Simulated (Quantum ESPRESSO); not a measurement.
# Angle-resolved view of bilayer T-SnS2, part 4 of 5

Aim: the bands that angle-resolved photoemission would see on bilayer T-SnS2, and the vacuum level.

Quantum ESPRESSO 7.5; DFT, PBEsol, plane waves, ultrasoft GBRV pseudopotentials, scalar-relativistic (the session's first sound run).

So far, gap on the k-mesh (eV): step 2 (relaxing the atoms) 1.46; step 3 (self-consistent run) 1.44.

## (6) With spin–orbit coupling: self-consistent run

This step: DFT, PBEsol, plane waves, norm-conserving PseudoDojo pseudopotentials, with spin-orbit coupling (Quantum ESPRESSO 7.5).

Spin–orbit coupling splits and shifts levels of heavy atoms, so the bands are solved again with spinors.

scf.in reads:

```
&control
  calculation = 'scf'
  prefix = 'pes'
  outdir = './tmp'
  pseudo_dir = './pp'
  tprnfor = .true.
/
&system
  ibrav = 0
  nat = 6
  ntyp = 2
  ecutwfc = 72.0
  ecutrho = 288.0
  occupations = 'smearing'
  nbnd = 70
  smearing = 'fd'
  degauss = 0.00147
  noncolin = .true.
  lspinorb = .true.
/
&electrons
  conv_thr = 3.6e-08
  mixing_beta = 0.3
  electron_maxstep = 120
  mixing_mode = 'local-TF'
/
ATOMIC_SPECIES
S 32.0600 S.upf
Sn 118.7100 Sn.upf
CELL_PARAMETERS angstrom
 3.638999790 0.000000000 0.000000000
 -1.819499890 3.151464790 0.000000000
 0.000000000 0.000000000 23.801998930
ATOMIC_POSITIONS crystal
S 0.333333330 0.666666670 0.678734770
Sn 0.000000000 0.000000000 0.616904870
S 0.666666670 0.333333330 0.555108340
S 0.333333330 0.666666670 0.444891660
Sn 0.000000000 0.000000000 0.383095130
S 0.666666670 0.333333330 0.321265230
K_POINTS automatic
12 12 1 0 0 0
```

Started as:

```
> OMP_NUM_THREADS=1 mpirun -n 4 pw.x -nk 4 -in scf.in > scf.out
```

The log of the run:

```text
[banner, memory and clock lines left out]
Program PWSCF v.7.5 starts

          URL

     Message from routine setup:
     using ibrav=0 with symmetry is DISCOURAGED, use correct ibrav instead

     G-vector sticks info

     bravais-lattice index     =            0
     lattice parameter (alat)  =       6.8767  a.u.
     unit-cell volume          =    1842.0632 (a.u.)^3
     number of atoms/cell      =            6
     number of atomic types    =            2
     number of electrons       =        52.00
     number of Kohn-Sham states=           70
     kinetic-energy cutoff     =      72.0000  Ry
     charge density cutoff     =     288.0000  Ry
     scf convergence threshold =      3.6E-08
     mixing beta               =       0.3000
     number of iterations used =            8  local-TF  mixing
     Exchange-correlation= PBESOL
                           (   1   4  10   8   0   0   0)
     Non magnetic calculation with spin-orbit

     celldm(1)=   6.876713  celldm(2)=   0.000000  celldm(3)=   0.000000
     celldm(4)=   0.000000  celldm(5)=   0.000000  celldm(6)=   0.000000

     crystal axes: (cart. coord. in units of alat)
               a(1) = (   1.000000   0.000000   0.000000 )
               a(2) = (  -0.500000   0.866025   0.000000 )
               a(3) = (   0.000000   0.000000   6.540808 )

     reciprocal axes: (cart. coord. in units 2 pi/alat)
               b(1) = (  1.000000  0.577351 -0.000000 )
               b(2) = (  0.000000  1.154701  0.000000 )
               b(3) = (  0.000000 -0.000000  0.152886 )

     PseudoPot. # 1 for S  read from file:
     ./pp/S.upf
     Pseudo is Norm-conserving + core correction, Zval =  6.0
     Generated using ONCVPSP code by D. R. Hamann
     Using radial grid of 1146 points, 10 beta functions with:
                l(1) =   0
                l(2) =   0
                l(3) =   1
                l(4) =   1
                l(5) =   1
                l(6) =   1
                l(7) =   2
                l(8) =   2
                l(9) =   2
               l(10) =   2

     PseudoPot. # 2 for Sn read from file:
     ./pp/Sn.upf
     Pseudo is Norm-conserving + core correction, Zval = 14.0
     Generated using ONCVPSP code by D. R. Hamann
     Using radial grid of 1648 points, 10 beta functions with:
                l(1) =   0
                l(2) =   0
                l(3) =   1
                l(4) =   1
                l(5) =   1
                l(6) =   1
                l(7) =   2
                l(8) =   2
                l(9) =   2
               l(10) =   2

     atomic species   valence    mass     pseudopotential
     S                 6.00    32.06000     S ( 1.00)
     Sn               14.00   118.71000     Sn( 1.00)

     12 Sym. Ops., with inversion, found

   Cartesian axes

     site n.     atom                  positions (alat units)
         1        S      tau(   1) = (  -0.0000000   0.5773500   4.4394738  )
         2        Sn     tau(   2) = (   0.0000000   0.0000000   4.0350563  )
         3        S      tau(   3) = (   0.5000000   0.2886750   3.6308571  )
         4        S      tau(   4) = (  -0.0000000   0.5773500   2.9099509  )
         5        Sn     tau(   5) = (   0.0000000   0.0000000   2.5057517  )
         6        S      tau(   6) = (   0.5000000   0.2886750   2.1013342  )

     number of k points=    19  Fermi-Dirac smearing, width (Ry)=  0.0015
                       cart. coord. in units 2pi/alat
        k(    1) = (   0.0000000   0.0000000   0.0000000), wk =   0.0069444
        k(    2) = (   0.0000000   0.0962251   0.0000000), wk =   0.0416667
        k(    3) = (   0.0000000   0.1924502   0.0000000), wk =   0.0416667
        k(    4) = (   0.0000000   0.2886753   0.0000000), wk =   0.0416667
        k(    5) = (   0.0000000   0.3849004   0.0000000), wk =   0.0416667
        k(    6) = (   0.0000000   0.4811254   0.0000000), wk =   0.0416667
        k(    7) = (   0.0000000  -0.5773505   0.0000000), wk =   0.0208333
        k(    8) = (   0.0833333   0.1443376   0.0000000), wk =   0.0416667
        k(    9) = (   0.0833333   0.2405627   0.0000000), wk =   0.0833333
        k(   10) = (   0.0833333   0.3367878   0.0000000), wk =   0.0833333
        k(   11) = (   0.0833333   0.4330129   0.0000000), wk =   0.0833333
        k(   12) = (   0.0833333   0.5292380   0.0000000), wk =   0.0833333
        k(   13) = (   0.1666667   0.2886753   0.0000000), wk =   0.0416667
        k(   14) = (   0.1666667   0.3849004   0.0000000), wk =   0.0833333
        k(   15) = (   0.1666667   0.4811254   0.0000000), wk =   0.0833333
        k(   16) = (   0.1666667   0.5773505   0.0000000), wk =   0.0416667
        k(   17) = (   0.2500000   0.4330129   0.0000000), wk =   0.0416667
        k(   18) = (   0.2500000   0.5292380   0.0000000), wk =   0.0833333
        k(   19) = (   0.3333333   0.5773505   0.0000000), wk =   0.0138889

     Dense  grid:   151845 G-vectors     FFT dimensions: (  40,  40, 243)

     Initial potential from superposition of free atoms

     starting charge      51.9970, renormalised to      52.0000

     negative rho (up, down):  2.856E-05 0.000E+00
     Starting wfcs are   68 randomized atomic wfcs +    2 random wfcs

     per-process dynamical memory:   469.4 Mb

     Self-consistent Calculation

     iteration #  1     ecut=    72.00 Ry     beta= 0.30
     Davidson diagonalization with overlap
     ethr =  1.00E-02,  avg # of iterations =  5.0

     Threshold (ethr) on eigenvalues was too large:
     Diagonalizing with lowered threshold

     Davidson diagonalization with overlap
     ethr =  4.49E-04,  avg # of iterations =  1.9

     total energy              =    -402.71297064 Ry
     estimated scf accuracy    <       0.22999745 Ry

     iteration #  2     ecut=    72.00 Ry     beta= 0.30
     Davidson diagonalization with overlap
     ethr =  4.42E-04,  avg # of iterations =  1.0

     total energy              =    -402.65530994 Ry
     estimated scf accuracy    <       0.12973191 Ry

     iteration #  3     ecut=    72.00 Ry     beta= 0.30
     Davidson diagonalization with overlap
     ethr =  2.49E-04,  avg # of iterations =  2.5

     total energy              =    -402.67629589 Ry
     estimated scf accuracy    <       0.00315298 Ry

     iteration #  4     ecut=    72.00 Ry     beta= 0.30
     Davidson diagonalization with overlap
     ethr =  6.06E-06,  avg # of iterations = 11.4

     total energy              =    -402.67610111 Ry
     estimated scf accuracy    <       0.00115316 Ry

     iteration #  5     ecut=    72.00 Ry     beta= 0.30
     Davidson diagonalization with overlap
     ethr =  2.22E-06,  avg # of iterations =  3.0

     total energy              =    -402.67624411 Ry
     estimated scf accuracy    <       0.00006687 Ry

     iteration #  6     ecut=    72.00 Ry     beta= 0.30
     Davidson diagonalization with overlap
     ethr =  1.29E-07,  avg # of iterations =  2.1

     total energy              =    -402.67625807 Ry
     estimated scf accuracy    <       0.00003151 Ry

     iteration #  7     ecut=    72.00 Ry     beta= 0.30
     Davidson diagonalization with overlap
     ethr =  6.06E-08,  avg # of iterations =  1.4

     total energy              =    -402.67626413 Ry
     estimated scf accuracy    <       0.00001235 Ry

     iteration #  8     ecut=    72.00 Ry     beta= 0.30
     Davidson diagonalization with overlap
     ethr =  2.37E-08,  avg # of iterations =  2.0

     total energy              =    -402.67626923 Ry
     estimated scf accuracy    <       0.00001351 Ry

     iteration #  9     ecut=    72.00 Ry     beta= 0.30
     Davidson diagonalization with overlap
     ethr =  2.37E-08,  avg # of iterations =  4.4

     negative rho (up, down):  4.865E-07 0.000E+00

     total energy              =    -402.67627007 Ry
     estimated scf accuracy    <       0.00000226 Ry

     iteration # 10     ecut=    72.00 Ry     beta= 0.30
     Davidson diagonalization with overlap
     ethr =  4.34E-09,  avg # of iterations =  2.0

     negative rho (up, down):  1.955E-05 0.000E+00

     total energy              =    -402.67627028 Ry
     estimated scf accuracy    <       0.00000124 Ry

     iteration # 11     ecut=    72.00 Ry     beta= 0.30
     Davidson diagonalization with overlap
     ethr =  2.39E-09,  avg # of iterations =  3.3

     negative rho (up, down):  2.875E-05 0.000E+00

     total energy              =    -402.67627048 Ry
     estimated scf accuracy    <       0.00000007 Ry

     iteration # 12     ecut=    72.00 Ry     beta= 0.30
     Davidson diagonalization with overlap
     ethr =  1.36E-10,  avg # of iterations =  2.0

     total energy              =    -402.67627012 Ry
     estimated scf accuracy    <       0.00000004 Ry

     iteration # 13     ecut=    72.00 Ry     beta= 0.30
     Davidson diagonalization with overlap
     ethr =  8.05E-11,  avg # of iterations =  2.0

     End of self-consistent calculation

          k = 0.0000 0.0000 0.0000 ( 19021 PWs)   bands (ev):

   -21.5009 -21.5009 -21.5009 -21.5009 -21.4677 -21.4677 -21.4676 -21.4676
   -20.4850 -20.4850 -20.4850 -20.4850 -20.4347 -20.4347 -20.4346 -20.4346
   -20.4278 -20.4278 -20.4277 -20.4277 -13.9125 -13.9125 -13.7425 -13.7425
   -12.1518 -12.1518 -11.8226 -11.8226  -5.6272  -5.6272  -4.8154  -4.8154
    -1.6451  -1.6451  -0.8325  -0.8325  -0.7607  -0.7607  -0.7002  -0.7002
    -0.5909  -0.5909  -0.4020  -0.4020  -0.3933  -0.3933  -0.3421  -0.3421
    -0.2732  -0.2732  -0.2271  -0.2271   2.0834   2.0834   2.8501   2.8501
     3.5059   3.5059   3.5511   3.5511   4.9068   4.9068   5.1246   5.1246
     5.2827   5.2827   5.5145   5.5145   6.1909   6.3280

          k = 0.0000 0.0962 0.0000 ( 19036 PWs)   bands (ev):

   -21.5001 -21.5001 -21.5001 -21.5001 -21.4682 -21.4682 -21.4681 -21.4681
   -20.4838 -20.4838 -20.4837 -20.4837 -20.4371 -20.4371 -20.4371 -20.4371
   -20.4265 -20.4265 -20.4264 -20.4264 -13.8330 -13.8330 -13.6637 -13.6637
   -12.0891 -12.0891 -11.7654 -11.7654  -5.6084  -5.6084  -4.8661  -4.8661
    -1.7220  -1.7220  -1.3610  -1.3610  -1.2163  -1.2163  -1.0117  -1.0117
    -0.8902  -0.8902  -0.7219  -0.7219  -0.5703  -0.5703  -0.3116  -0.3116
    -0.2554  -0.2554  -0.1631  -0.1631   2.4881   2.4881   2.9221   2.9221
     3.8963   3.8963   3.9750   3.9750   5.0391   5.0391   5.0723   5.0723
     5.4070   5.4070   5.5737   5.5737   6.3206   6.3206

          k = 0.0000 0.1925 0.0000 ( 19014 PWs)   bands (ev):

[...]
5.7643   5.7643   5.9968   5.9968   6.6283   6.6283

          k = 0.0000 0.2887 0.0000 ( 19016 PWs)   bands (ev):

[...]
6.2311   6.2311   6.4198   6.4198   6.8557   6.8557

          k = 0.0000 0.3849 0.0000 ( 19018 PWs)   bands (ev):

[...]
6.2304   6.2304   6.6005   6.6005   6.6600   6.6600

          k = 0.0000 0.4811 0.0000 ( 19008 PWs)   bands (ev):

[...]
6.1306   6.1306   6.4104   6.4104   6.7382   6.7382

          k = 0.0000-0.5774 0.0000 ( 18954 PWs)   bands (ev):

[...]
6.0840   6.0840   6.2170   6.2170   6.7558   6.7558

          k = 0.0833 0.1443 0.0000 ( 18995 PWs)   bands (ev):

[...]
5.7743   5.7743   5.8418   5.8418   6.5265   6.5265

          k = 0.0833 0.2406 0.0000 ( 19002 PWs)   bands (ev):

[...]
6.1384   6.1384   6.2860   6.2860   6.9223   6.9223

          k = 0.0833 0.3368 0.0000 ( 18999 PWs)   bands (ev):

[...]
6.2140   6.2140   6.5669   6.5669   6.7360   6.7361

          k = 0.0833 0.4330 0.0000 ( 19028 PWs)   bands (ev):

[...]
6.2439   6.2439   6.5297   6.5297   6.7176   6.7177

          k = 0.0833 0.5292 0.0000 ( 19010 PWs)   bands (ev):

[...]
6.3024   6.3024   6.3597   6.3597   6.6252   6.6252

          k = 0.1667 0.2887 0.0000 ( 19039 PWs)   bands (ev):

[...]
6.2712   6.2712   6.6676   6.6676   6.9859   6.9859

          k = 0.1667 0.3849 0.0000 ( 19014 PWs)   bands (ev):

[...]
6.4412   6.4412   6.7375   6.7375   6.8588   6.8588

          k = 0.1667 0.4811 0.0000 ( 19002 PWs)   bands (ev):

[...]
6.3295   6.3295   6.5969   6.5969   7.0774   7.0774

          k = 0.1667 0.5774 0.0000 ( 18996 PWs)   bands (ev):

[...]
6.1990   6.1990   6.6719   6.6719   6.9775   6.9775

          k = 0.2500 0.4330 0.0000 ( 18997 PWs)   bands (ev):

[...]
6.8527   6.8527   7.0128   7.0128   7.3030   7.3030

          k = 0.2500 0.5292 0.0000 ( 18949 PWs)   bands (ev):

[...]
6.9783   6.9783   7.1821   7.1821   7.3162   7.3162

          k = 0.3333 0.5774 0.0000 ( 18933 PWs)   bands (ev):

   -21.4885 -21.4885 -21.4882 -21.4882 -21.4791 -21.4791 -21.4789 -21.4789
   -20.4751 -20.4751 -20.4747 -20.4747 -20.4659 -20.4659 -20.4655 -20.4655
   -20.4025 -20.4025 -20.4024 -20.4024 -11.3945 -11.3945 -11.3759 -11.3759
   -11.3224 -11.3224 -11.3034 -11.3034  -7.2966  -7.2966  -7.2180  -7.2180
    -4.2172  -4.2172  -4.1312  -4.1312  -3.7747  -3.7747  -3.6744  -3.6744
    -3.6635  -3.6635  -3.3240  -3.3240  -1.3152  -1.3152  -1.3126  -1.3126
    -0.5028  -0.5028  -0.4907  -0.4907   2.0650   2.0650   2.8570   2.8570
     5.4196   5.4196   5.6296   5.6296   6.3813   6.3813   6.5820   6.5820
     7.1416   7.1416   7.5980   7.5980   7.8828   7.8828

     the Fermi energy is     0.6368 ev

!    total energy              =    -402.67627026 Ry
     estimated scf accuracy    <       0.00000001 Ry
     smearing contrib. (-TS)   =      -0.00000000 Ry
     internal energy E=F+TS    =    -402.67627026 Ry

     The total energy is F=E-TS. E is the sum of the following terms:
     one-electron contribution =   -2116.44334672 Ry
     hartree contribution      =    1074.26437681 Ry
     xc contribution           =    -112.55344556 Ry
     ewald contribution        =     752.05614520 Ry

     convergence has been achieved in  13 iterations

     Forces acting on atoms (cartesian axes, Ry/au):

     atom    1 type  1   force =     0.00000000   -0.00000000    0.00408873
     atom    2 type  2   force =     0.00000000   -0.00000000    0.00274278
     atom    3 type  1   force =    -0.00000000    0.00000000   -0.00095901
     atom    4 type  1   force =    -0.00000000   -0.00000000    0.00095901
     atom    5 type  2   force =     0.00000000    0.00000000   -0.00274278
     atom    6 type  1   force =    -0.00000000   -0.00000000   -0.00408873

     Total force =     0.007094     Total SCF correction =     0.000248

     XML data file, charge density, pseudopotentials, collected wavefunctions

                                        0.00s GPU  (     335 calls)
```

The job ended after 4.8 min (4 MPI ranks of Intel Xeon Platinum 8488C (Sapphire Rapids), shared host).

Numbers from this step:

| Property | Result |
| --- | --- |
| free energy | -5478.6898 eV |
| Fermi energy | 0.6368 eV |
| gap on the k-mesh | 1.436 eV |

## (7) With spin–orbit coupling: planar potential

pp.x writes the bare plus Hartree potential and average.x takes its planar mean, whose flat part in the vacuum is the vacuum level.

pp.in reads:

```
&inputpp
  prefix = 'pes'
  outdir = './tmp'
  filplot = 'v.dat'
  plot_num = 11
/
```

average.in reads:

```
1
v.dat
1.0
400
3
3.779
```

Started as:

```
> OMP_NUM_THREADS=1 pp.x -in pp.in > pp.out
> OMP_NUM_THREADS=1 average.x < average.in > average.out
```

The log of the run:

```text
[banner, memory and clock lines left out]
Program POST-PROC v.7.5 starts

          URL

     ./tmp/pes.save/

     IMPORTANT: XC functional enforced from input :
     Exchange-correlation= PBESOL
                           (   1   4  10   8   0   0   0)
     Any further DFT definition will be discarded
     Please, verify this is what you really want

     G-vector sticks info

     Calling punch_plot, plot_num =  11
     Writing data to file  v.dat
     Message from routine chdens:
     namelist plot not found or invalid, exiting
```

It took 2.6 s on 1 MPI rank.

This step gave:

- ionisation potential, upper face: 6.619 eV
- upper vacuum level less the lowest empty level (Kohn–Sham affinity): 5.208 eV
- ionisation potential, lower face: 6.619 eV

From the valence-band maximum. The planar mean, electrostatic potential by z:

z (Å), planar mean, electrostatic potential (eV) and a bar from the least value:
```
      0.0        6.6 ##############################
      0.5        6.6 ##############################
      1.0        6.6 ##############################
      1.5        6.6 ##############################
      2.0        6.6 ##############################
      2.5        6.6 ##############################
      3.0        6.6 ##############################
      3.5        6.6 ##############################
      4.0        6.6 ##############################
      4.5        6.6 ##############################
      5.0        6.6 ##############################
      5.5        6.6 ##############################
      6.0        6.4 ##############################
      6.5        5.5 ############################
      7.0        1.4 ######################
      7.5       -7.9 #######
      8.0       -6.7 #########
      8.5       -5.9 ##########
      9.0      -12.2 
      9.5       -9.2 #####
     10.0       -4.6 ############
     10.5       -9.1 #####
     11.0       -3.1 ###############
     11.5        4.1 ##########################
     12.0        5.3 ############################
     12.5        2.3 #######################
     13.0       -6.9 ########
     13.5       -7.5 #######
     14.0       -5.3 ###########
     14.5      -11.7 #
     15.0      -10.1 ###
     15.5       -4.6 ############
     16.0       -8.8 #####
     16.5       -4.4 ############
     17.0        3.8 #########################
     17.5        6.0 #############################
     18.0        6.5 ##############################
     18.5        6.6 ##############################
     19.0        6.6 ##############################
     19.5        6.6 ##############################
     20.0        6.6 ##############################
     20.5        6.6 ##############################
     21.0        6.6 ##############################
     21.5        6.6 ##############################
     22.0        6.6 ##############################
     22.5        6.6 ##############################
     23.0        6.6 ##############################
     23.5        6.6 ##############################
```

(Part 4 of 5 ends here.)

[Logs are printed without paths, hosts, clocks, repeated set-up lines and the standing remarks that a program may print on its own settings, such as how far it seeks lower states.]

[Hosts, paths, dates, database ids (printed as entryN), source tags and the programs' standing remarks are cut or masked in the printed files.]

[Maps of the electrostatic potential energy from the unnamed code leave out the sawtooth potential of an applied field or a dipole correction, so their vacuum need not be flat; work functions include it.]
